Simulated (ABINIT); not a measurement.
# K2PtC2 (P-3m1): changed settings of a GW run in ABINIT, part 2 of 2

What do changed inputs do to GW on K2PtC2 (P-3m1)?

ABINIT 10.8.3; LDA and many-body steps on it, plane waves. Known limits of the many-body steps: not at the basis limit; mesh may overstate the screening; no spin polarisation; d states lean on the start; no spin-orbit coupling; coarse k mesh.

So far. Step 4 (No symmetry in the self-energy): Against G0W0 in ABINIT (3×3×2 mesh, 61 bands, screening to 87.1 eV, Godby-Needs plasmon pole), the gap moves by +0.000 eV. Step 5 (Broadening of the poles): Against G0W0 in ABINIT (3×3×2 mesh, 61 bands, screening to 87.1 eV, Godby-Needs plasmon pole), the gap moves by +0.000 eV.

## (6) Fewer bands in the self-energy

Level of this step: G0W0 on LDA, plane waves, norm-conserving pseudopotentials (ABINIT).

Contents of run.abi:

```
acell 3*1.0 Angstrom
rprim 
  5.138339320813 -0.000000000003 0.000000000000
  -2.569169660404 4.449932385090 0.000000000000
  0.000000000000 0.000000000000 5.194543300000
ntypat 3
znucl 19 78 6
natom 5
typat 1 1 2 3 3
xred 
  0.333333333333 0.666666666667 0.778237730000
  0.666666666667 0.333333333333 0.221762270000
  0.000000000000 0.000000000000 0.500000000000
  0.000000000000 0.000000000000 0.877886530000
  0.000000000000 0.000000000000 0.122113470000
pp_dirpath "pseudos"
pseudos "K.upf, Pt.upf, C.upf"
ecut 37
ngkpt 3 3 2
nshiftk 1
shiftk 0 0 0
kptopt 1
chksymbreak 0
istwfk *1
occopt 1
irdwfk 1
optdriver 4
nband 42
gwcalctyp 0
ecutsigx 37
symsigma 1
nkptgw 3
kptgw 
  0.0000000000 0.0000000000 0.5000000000
  0.3333333333 0.0000000000 0.5000000000
  0.0000000000 0.0000000000 0.0000000000
bdgw 
  21 24
  21 24
  21 24
ecuteps 3.2
irdscr 1
ppmodel 1
indata_prefix "in"
outdata_prefix "out"
tmpdata_prefix "tmp"
```

Launch:

```bash
$ OMP_NUM_THREADS=1 mpirun -n 4 abinit run.abi > log
```

Log:

```text
.Version 10.8.3 of ABINIT. v10.8.2 released Aug 2026.

 Symmetries : space group P-3 m 1 (#164); Bravais hP (primitive hexag.)
[... echo of the input left out ...]
== DATASET  1 ==================================================================
-   mpi_nproc: 4, omp_nthreads: 1 (-1 if OMP is not activated)

--- !DatasetInfo
iteration_state: {dtset: 1, }
dimensions: {natom: 5, nkpt: 6, mband: 42, nsppol: 1, nspinor: 1, nspden: 1, mpw: 8625, }
cutoff_energies: {ecut:  37.0, pawecutdg:  -1.0, }
electrons: {nelect:   4.40000000E+01, charge:   0.00000000E+00, occopt:   1.00000000E+00, tsmear:   1.00000000E-02, }

 SIGMA: Calculation of the GW corrections

 Based on a program developped by R.W. Godby, V. Olevano, G. Onida, and L. Reining.
 Incorporated in ABINIT by V. Olevano, G.-M. Rignanese, and M. Torrent.
.Using double precision arithmetic ; gwpc =  8

[... cell and pseudopotentials left out ...]
--------------------------------------------------------------------------------

 ==== K-mesh for the wavefunctions ====
 Number of points in the irreducible wedge :     6
[... list of points left out ...]
 Together with 12 symmetry operations and time-reversal symmetry
 yields    18 points in the full Brillouin Zone.

 ==== Q-mesh for screening function ====
 Number of points in the irreducible wedge :     6
[... list of points left out ...]
 Together with 12 symmetry operations and time-reversal symmetry
 yields    18 points in the full Brillouin Zone.

 vcoul_init : cutoff-mode = AUXILIARY_FUNCTION
 q-points for optical limit:   1
     1)      0.000010    0.000020    0.000030
 setmesh: FFT mesh size selected  =    48x   48x   54
          total number of points  =       124416

 Number of electrons calculated from density =   44.0000; Expected =   44.0000
[...]
number of plane-waves for wavefunctions          8589
 number of bands                                    61
 number of q-points in IBZ                           6
 number of frequencies                               2
 number of real frequencies                          1
 number of imag frequencies                          1

 matrix elements of self-energy operator (all in [eV])

 Perturbative Calculation

--- !SelfEnergy_ee
iteration_state: {dtset: 1, }
kpoint     : [   0.000,    0.000,    0.500, ]
spin       : 1
KS_gap     :    2.019
QP_gap     :    3.310
Delta_QP_KS:    1.291
data: !SigmaeeData |
     Band     E0 <VxcDFT>   SigX SigC(E0)      Z dSigC/dE  Sig(E)    E-E0       E
       21   3.802 -18.380 -21.546   3.947   0.773  -0.294 -17.777   0.603   4.405
       22   3.802 -18.380 -21.546   3.947   0.773  -0.294 -17.777   0.603   4.405
       23   5.821 -11.100  -6.618  -2.135   0.807  -0.239  -9.206   1.894   7.715
[...]
--- !SelfEnergy_ee
iteration_state: {dtset: 1, }
kpoint     : [   0.333,    0.000,    0.500, ]
spin       : 1
KS_gap     :    1.171
QP_gap     :    2.037
Delta_QP_KS:    0.867
data: !SigmaeeData |
     Band     E0 <VxcDFT>   SigX SigC(E0)      Z dSigC/dE  Sig(E)    E-E0       E
[...]
--- !SelfEnergy_ee
iteration_state: {dtset: 1, }
kpoint     : [   0.000,    0.000,    0.000, ]
spin       : 1
KS_gap     :    4.930
QP_gap     :    5.933
Delta_QP_KS:    1.002
data: !SigmaeeData |
     Band     E0 <VxcDFT>   SigX SigC(E0)      Z dSigC/dE  Sig(E)    E-E0       E
[...]
23   7.278  -9.570  -5.253  -2.632   0.829  -0.206  -8.173   1.397   8.675
       24   7.775  -7.757  -3.120  -2.926   0.833  -0.201  -6.333   1.424   9.199

== END DATASET(S) ==============================================================
================================================================================

 -outvars: echo values of variables after computation  --------
           etotal      0.0000000000E+00
            nband          42
             nkpt           6
          spgroup         164
 [... the other variables as echoed above ...]

 Calculation completed.
```

It took 7.7 s on 4 MPI ranks of Arm Neoverse V1, shared host; peak memory 0.75 GiB.

Numbers from this step:

| Property | Result |
| --- | --- |
| G0W0 gap on the points computed | 2.003 eV |
| starting gap on the mesh | 1.142 eV |
| k of the valence top | 0, 0, 0.5 |
| k of the conduction bottom | 0.3333, 0, 0.5 |
| Z at the valence top | 0.773 |
| Z at the conduction bottom | 0.814 |
| least direct G0W0 gap on the computed points | 2.037 eV |

## (7) Exchange cutoff

Changes to run.abi since step 6:

```diff
@@ -27,5 +27,5 @@
 optdriver 4
-nband 42
+nband 61
 gwcalctyp 0
-ecutsigx 37
+ecutsigx 11.1
 symsigma 1
```

Log:

```text
.Version 10.8.3 of ABINIT. v10.8.2 released Aug 2026.

 Symmetries : space group P-3 m 1 (#164); Bravais hP (primitive hexag.)
[... echo of the input left out ...]
== DATASET  1 ==================================================================
-   mpi_nproc: 4, omp_nthreads: 1 (-1 if OMP is not activated)

--- !DatasetInfo
iteration_state: {dtset: 1, }
dimensions: {natom: 5, nkpt: 6, mband: 61, nsppol: 1, nspinor: 1, nspden: 1, mpw: 8625, }
cutoff_energies: {ecut:  37.0, pawecutdg:  -1.0, }
electrons: {nelect:   4.40000000E+01, charge:   0.00000000E+00, occopt:   1.00000000E+00, tsmear:   1.00000000E-02, }

 SIGMA: Calculation of the GW corrections

 Based on a program developped by R.W. Godby, V. Olevano, G. Onida, and L. Reining.
 Incorporated in ABINIT by V. Olevano, G.-M. Rignanese, and M. Torrent.
.Using double precision arithmetic ; gwpc =  8

[... cell and pseudopotentials left out ...]
--------------------------------------------------------------------------------

 ==== K-mesh for the wavefunctions ====
 Number of points in the irreducible wedge :     6
[... list of points left out ...]
 Together with 12 symmetry operations and time-reversal symmetry
 yields    18 points in the full Brillouin Zone.

 ==== Q-mesh for screening function ====
 Number of points in the irreducible wedge :     6
[... list of points left out ...]
 Together with 12 symmetry operations and time-reversal symmetry
 yields    18 points in the full Brillouin Zone.

 vcoul_init : cutoff-mode = AUXILIARY_FUNCTION
 q-points for optical limit:   1
     1)      0.000010    0.000020    0.000030
 setmesh: FFT mesh size selected  =    36x   36x   45
          total number of points  =        58320

 Number of electrons calculated from density =   44.0000; Expected =   44.0000
[...]
number of plane-waves for wavefunctions          8589
 number of bands                                    61
 number of q-points in IBZ                           6
 number of frequencies                               2
 number of real frequencies                          1
 number of imag frequencies                          1

 matrix elements of self-energy operator (all in [eV])

 Perturbative Calculation

--- !SelfEnergy_ee
iteration_state: {dtset: 1, }
kpoint     : [   0.000,    0.000,    0.500, ]
spin       : 1
KS_gap     :    2.019
QP_gap     :    2.993
Delta_QP_KS:    0.974
data: !SigmaeeData |
     Band     E0 <VxcDFT>   SigX SigC(E0)      Z dSigC/dE  Sig(E)    E-E0       E
       21   3.802 -18.380 -21.238   3.652   0.768  -0.302 -17.770   0.610   4.412
       22   3.802 -18.380 -21.238   3.652   0.768  -0.302 -17.770   0.610   4.412
       23   5.821 -11.100  -6.573  -2.545   0.799  -0.252  -9.517   1.584   7.405
[...]
--- !SelfEnergy_ee
iteration_state: {dtset: 1, }
kpoint     : [   0.333,    0.000,    0.500, ]
spin       : 1
KS_gap     :    1.171
QP_gap     :    1.758
Delta_QP_KS:    0.588
data: !SigmaeeData |
     Band     E0 <VxcDFT>   SigX SigC(E0)      Z dSigC/dE  Sig(E)    E-E0       E
[...]
--- !SelfEnergy_ee
iteration_state: {dtset: 1, }
kpoint     : [   0.000,    0.000,    0.000, ]
spin       : 1
KS_gap     :    4.930
QP_gap     :    5.534
Delta_QP_KS:    0.604
data: !SigmaeeData |
     Band     E0 <VxcDFT>   SigX SigC(E0)      Z dSigC/dE  Sig(E)    E-E0       E
[...]
23   7.278  -9.570  -5.178  -3.048   0.820  -0.220  -8.468   1.102   8.380
       24   7.775  -7.757  -3.103  -3.298   0.824  -0.213  -6.639   1.118   8.893

== END DATASET(S) ==============================================================
================================================================================

 -outvars: echo values of variables after computation  --------
           etotal      0.0000000000E+00
            nband          61
             nkpt           6
          spgroup         164
 [... the other variables as echoed above ...]

 Calculation completed.
```

Elapsed: 7.9 s, on 4 MPI ranks; peak memory 0.76 GiB; 31 s of CPU time.

Numbers from this step:

```yaml
g0w0_gap_on_the_points_computed: 1.721 eV
starting_gap_on_the_mesh: 1.142 eV
k_of_the_valence_top: 0, 0, 0.5
k_of_the_conduction_bottom: 0.3333, 0, 0.5
z_at_the_valence_top: 0.768
z_at_the_conduction_bottom: 0.807
least_direct_g0w0_gap_on_the_computed_points: 1.758 eV
```

## (8) Screening cutoff above the file's

Changes to run.abi since step 7:

```diff
@@ -29,3 +29,3 @@
 gwcalctyp 0
-ecutsigx 11.1
+ecutsigx 37
 symsigma 1
@@ -40,3 +40,3 @@
   21 24
-ecuteps 3.2
+ecuteps 12.8
 irdscr 1
```

Log:

```text
.Version 10.8.3 of ABINIT. v10.8.2 released Aug 2026.

 Symmetries : space group P-3 m 1 (#164); Bravais hP (primitive hexag.)
[... echo of the input left out ...]
== DATASET  1 ==================================================================
-   mpi_nproc: 4, omp_nthreads: 1 (-1 if OMP is not activated)

--- !DatasetInfo
iteration_state: {dtset: 1, }
dimensions: {natom: 5, nkpt: 6, mband: 61, nsppol: 1, nspinor: 1, nspden: 1, mpw: 8625, }
cutoff_energies: {ecut:  37.0, pawecutdg:  -1.0, }
electrons: {nelect:   4.40000000E+01, charge:   0.00000000E+00, occopt:   1.00000000E+00, tsmear:   1.00000000E-02, }

 SIGMA: Calculation of the GW corrections

 Based on a program developped by R.W. Godby, V. Olevano, G. Onida, and L. Reining.
 Incorporated in ABINIT by V. Olevano, G.-M. Rignanese, and M. Torrent.
.Using double precision arithmetic ; gwpc =  8

[... cell and pseudopotentials left out ...]
--------------------------------------------------------------------------------

 ==== K-mesh for the wavefunctions ====
 Number of points in the irreducible wedge :     6
[... list of points left out ...]
 Together with 12 symmetry operations and time-reversal symmetry
 yields    18 points in the full Brillouin Zone.

 ==== Q-mesh for screening function ====
 Number of points in the irreducible wedge :     6
[... list of points left out ...]
 Together with 12 symmetry operations and time-reversal symmetry
 yields    18 points in the full Brillouin Zone.

 vcoul_init : cutoff-mode = AUXILIARY_FUNCTION
 q-points for optical limit:   1
     1)      0.000010    0.000020    0.000030
 setmesh: FFT mesh size selected  =    48x   48x   54
          total number of points  =       124416

 Number of electrons calculated from density =   44.0000; Expected =   44.0000
[...]
number of plane-waves for wavefunctions          8589
 number of bands                                    61
 number of q-points in IBZ                           6
 number of frequencies                               2
 number of real frequencies                          1
 number of imag frequencies                          1

 matrix elements of self-energy operator (all in [eV])

 Perturbative Calculation

--- !SelfEnergy_ee
iteration_state: {dtset: 1, }
kpoint     : [   0.000,    0.000,    0.500, ]
spin       : 1
KS_gap     :    2.019
QP_gap     :    3.193
Delta_QP_KS:    1.175
data: !SigmaeeData |
     Band     E0 <VxcDFT>   SigX SigC(E0)      Z dSigC/dE  Sig(E)    E-E0       E
       21   3.802 -18.380 -21.546   3.652   0.768  -0.302 -18.007   0.373   4.175
       22   3.802 -18.380 -21.546   3.652   0.768  -0.302 -18.007   0.373   4.175
       23   5.821 -11.100  -6.618  -2.545   0.799  -0.252  -9.553   1.548   7.369
[...]
--- !SelfEnergy_ee
iteration_state: {dtset: 1, }
kpoint     : [   0.333,    0.000,    0.500, ]
spin       : 1
KS_gap     :    1.171
QP_gap     :    1.952
Delta_QP_KS:    0.782
data: !SigmaeeData |
     Band     E0 <VxcDFT>   SigX SigC(E0)      Z dSigC/dE  Sig(E)    E-E0       E
[...]
--- !SelfEnergy_ee
iteration_state: {dtset: 1, }
kpoint     : [   0.000,    0.000,    0.000, ]
spin       : 1
KS_gap     :    4.930
QP_gap     :    5.762
Delta_QP_KS:    0.832
data: !SigmaeeData |
     Band     E0 <VxcDFT>   SigX SigC(E0)      Z dSigC/dE  Sig(E)    E-E0       E
[...]
23   7.278  -9.570  -5.253  -3.048   0.820  -0.220  -8.530   1.040   8.318
       24   7.775  -7.757  -3.120  -3.298   0.824  -0.213  -6.653   1.104   8.878

== END DATASET(S) ==============================================================
================================================================================

 -outvars: echo values of variables after computation  --------
           etotal      0.0000000000E+00
            nband          61
             nkpt           6
          spgroup         164
 [... the other variables as echoed above ...]

 Calculation completed.
```

Elapsed: 8.8 s, on 4 MPI ranks; peak memory 0.8 GiB.

The run ended normally, though the input holds a fault or crude settings.

The fault put into this input: screening cutoff above the file's. It printed a gap of 1.92 eV, the value of the sound run: the program fell back on what its files hold, so an unchanged gap is no proof of convergence.

## (9) More bands than the file holds

Changes to run.abi since step 8:

```diff
@@ -27,3 +27,3 @@
 optdriver 4
-nband 61
+nband 183
 gwcalctyp 0
@@ -40,3 +40,3 @@
   21 24
-ecuteps 12.8
+ecuteps 3.2
 irdscr 1
```

Log:

```text
.Version 10.8.3 of ABINIT. v10.8.2 released Aug 2026.

 Symmetries : space group P-3 m 1 (#164); Bravais hP (primitive hexag.)
================================================================================
 Values of the parameters that define the memory need of the present run
     intxc =       0    ionmov =       0      iscf =       7    lmnmax =       8
     lnmax =       8     mgfft =      54  mpssoang =       4    mqgrid =    3001
     natom =       5  nloc_mem =       1    nspden =       1   nspinor =       1
    nsppol =       1      nsym =      12    n1xccc =    2501    ntypat =       3
    occopt =       1   xclevel =       1
-    mband =         183        mffmem =           1         mkmem =           2
       mpw =        8625          nfft =      157464          nkpt =           6
================================================================================
  Rough estimation (10% accuracy) of disk space for files :
================================================================================

--------------------------------------------------------------------------------
------------- Echo of variables that govern the present computation ------------
--------------------------------------------------------------------------------
 -outvars: echo values of preprocessed input variables --------
            acell      1.8897261259E+00  1.8897261259E+00  1.8897261259E+00 Bohr

             bdgw          21      24      21      24      21      24
      chksymbreak           0
             ecut      3.70000000E+01 Hartree
          ecuteps      3.20000000E+00 Hartree
         ecutsigx      3.70000000E+01 Hartree
          ecutwfn      3.70000000E+01 Hartree
-          fftalg         312
           irdscr           1
           irdwfk           1

[...]
R(1)=  9.7100541  0.0000000  0.0000000  G(1)=  0.1029860  0.0594590  0.0000000
 R(2)= -4.8550270  8.4091535  0.0000000  G(2)=  0.0000000  0.1189180  0.0000000
 R(3)=  0.0000000  0.0000000  9.8162642  G(3)=  0.0000000  0.0000000  0.1018717
 Unit cell volume ucvol=  8.0153071E+02 bohr^3
 Angles (23,13,12)=  9.00000000E+01  9.00000000E+01  1.20000000E+02 degrees

--- Pseudopotential description ------------------------------------------------
- K Generated using ONCVPSP code by D. R. Hamann
- 19.00000   9.00000  180309                  znucl, zion, pspdat
12 -1012 2 -1 2170                            pspcod,pspxc,lmax,lloc,mmax
     nproj     2     2     2     0
  pspatm : epsatm=    8.21740868
         --- l  ekb(1:nproj) -->
[...]
pspatm: atomic psp has been read  and splines computed

- Pt Generated using ONCVPSP code by D. R. Hamann
- 78.00000  18.00000  180309                  znucl, zion, pspdat
12 -1012 3 -1 1340                            pspcod,pspxc,lmax,lloc,mmax
     nproj     2     2     2     2
  pspatm : epsatm=   26.53268550
         --- l  ekb(1:nproj) -->
[...]
pspatm: atomic psp has been read  and splines computed

- C Generated using ONCVPSP code by D. R. Hamann
-  6.00000   4.00000  180309                  znucl, zion, pspdat
12 -1012 1 -1 1234                            pspcod,pspxc,lmax,lloc,mmax
     nproj     2     2     0     0
  pspatm : epsatm=    4.35103003
         --- l  ekb(1:nproj) -->
             0    6.431505    0.400560
             1   -4.185684   -0.892924
 pspatm: atomic psp has been read  and splines computed

   2.27346077E+03                                ecore*ucvol(ha*bohr**3)
--------------------------------------------------------------------------------

--- !ERROR
message: |
    Number of bands stored WFK file is less than required.
    WFK mband: 67, self-energy nband: 183

--- !ERROR
message: |
    Number of bands stored WFK file is less than required.
    WFK mband: 67, self-energy nband: 183

--- from the log ---
Number of bands stored WFK file is less than required.
    WFK mband: 67, self-energy nband: 183
```

It took 3 s on 4 MPI ranks; peak memory 0.06 GiB.

The run stopped with an error after 3 s.

The program's words: Number of bands stored WFK file is less than required. WFK mband: 67, self-energy nband: 183

The fault put into this input: more bands than the file holds.

## (10) Side by side

Times are wall times on 4 MPI ranks of Arm Neoverse V1, shared host, good to a factor of about two. A run's time includes the screening step that it read.

```
                           run   mesh  bands  screening cutoff (eV)  DFT gap (eV)  gap on the mesh (eV)  direct (eV)  ε∞ used  time
                          base  3×3×2     61                   87.1         1.142                 1.919        1.952    28.45  30 s
no symmetry in the self-energy  3×3×2     61                   87.1         1.142                 1.919        1.952    28.45  36 s
       broadening of the poles  3×3×2     61                   87.1         1.142                 1.919        1.953    28.45  29 s
fewer bands in the self-energy  3×3×2     42                   87.1         1.142                 2.003        2.037    28.45  28 s
               exchange cutoff  3×3×2     61                   87.1         1.142                 1.721        1.758    28.45  29 s
```

## (11) Outcome

```yaml
base: 1.919 eV
no_symmetry_in_the_self_energy: 1.919 eV
broadening_of_the_poles: 1.919 eV
fewer_bands_in_the_self_energy: 2.003 eV
exchange_cutoff: 1.721 eV
known_limits: not at the basis limit; mesh may overstate the screening; no spin polarisation; d states lean on the start; no spin-orbit coupling; coarse k mesh
```

No symmetry in the self-energy: no change against base (keys changed: symsigma). Broadening of the poles: no change against base (keys changed: zcut). Fewer bands in the self-energy: +0.084 eV against base (keys changed: nband). Exchange cutoff: −0.198 eV against base (keys changed: ecutsigx). Bands and cutoff are finite, so the gap is not at the basis limit. The miss can reach some tenths of an eV and take either sign; the mesh is an error of its own. In the G0W0 runs levels were corrected at 3 k points alone, so a gap called «on the mesh» is the least over those, and an edge elsewhere would be missed. The 3×3×2 mesh is coarse for this cell, which bears on the long-range parts of exchange and screening. For the LDA start: The RPA ε∞ on this mesh reaches over 25; with a narrow direct gap a coarse mesh can overstate it, and the correction is then too small. The runs have no spin polarisation. For a closed low-spin shell that is the natural state; where a d or f shell is open it is a constraint, and the gap is then not the crystal's own. With d states at the gap, one-shot GW leans hard on its start. The many-body steps are scalar-relativistic: spin-orbit coupling is not in them.

[Paths, hosts, dates, memory and timing lines, banners, echoed tables and standing remarks are left out of the program output.]

[Logs are printed without paths, hosts, clocks, repeated set-up lines and the standing remarks that a program may print on its own settings, such as how far it seeks lower states.]

[Runs of the session that timed out or met a known fault of the program may be left out.]

[Hosts, paths, dates, database ids (printed as entryN), source tags and the programs' standing remarks are cut or masked in the printed files.]

[G0W0 gaps are taken among the corrected bands and points alone; a level outside them can change the order at an edge.]

[Where the unnamed code stands beside ABINIT at settings called matched, ABINIT's density can come from a denser mesh and the files from another edition; pairs whose starting gaps differed by over 0.03 eV were left out, so agreement reads better than it is.]
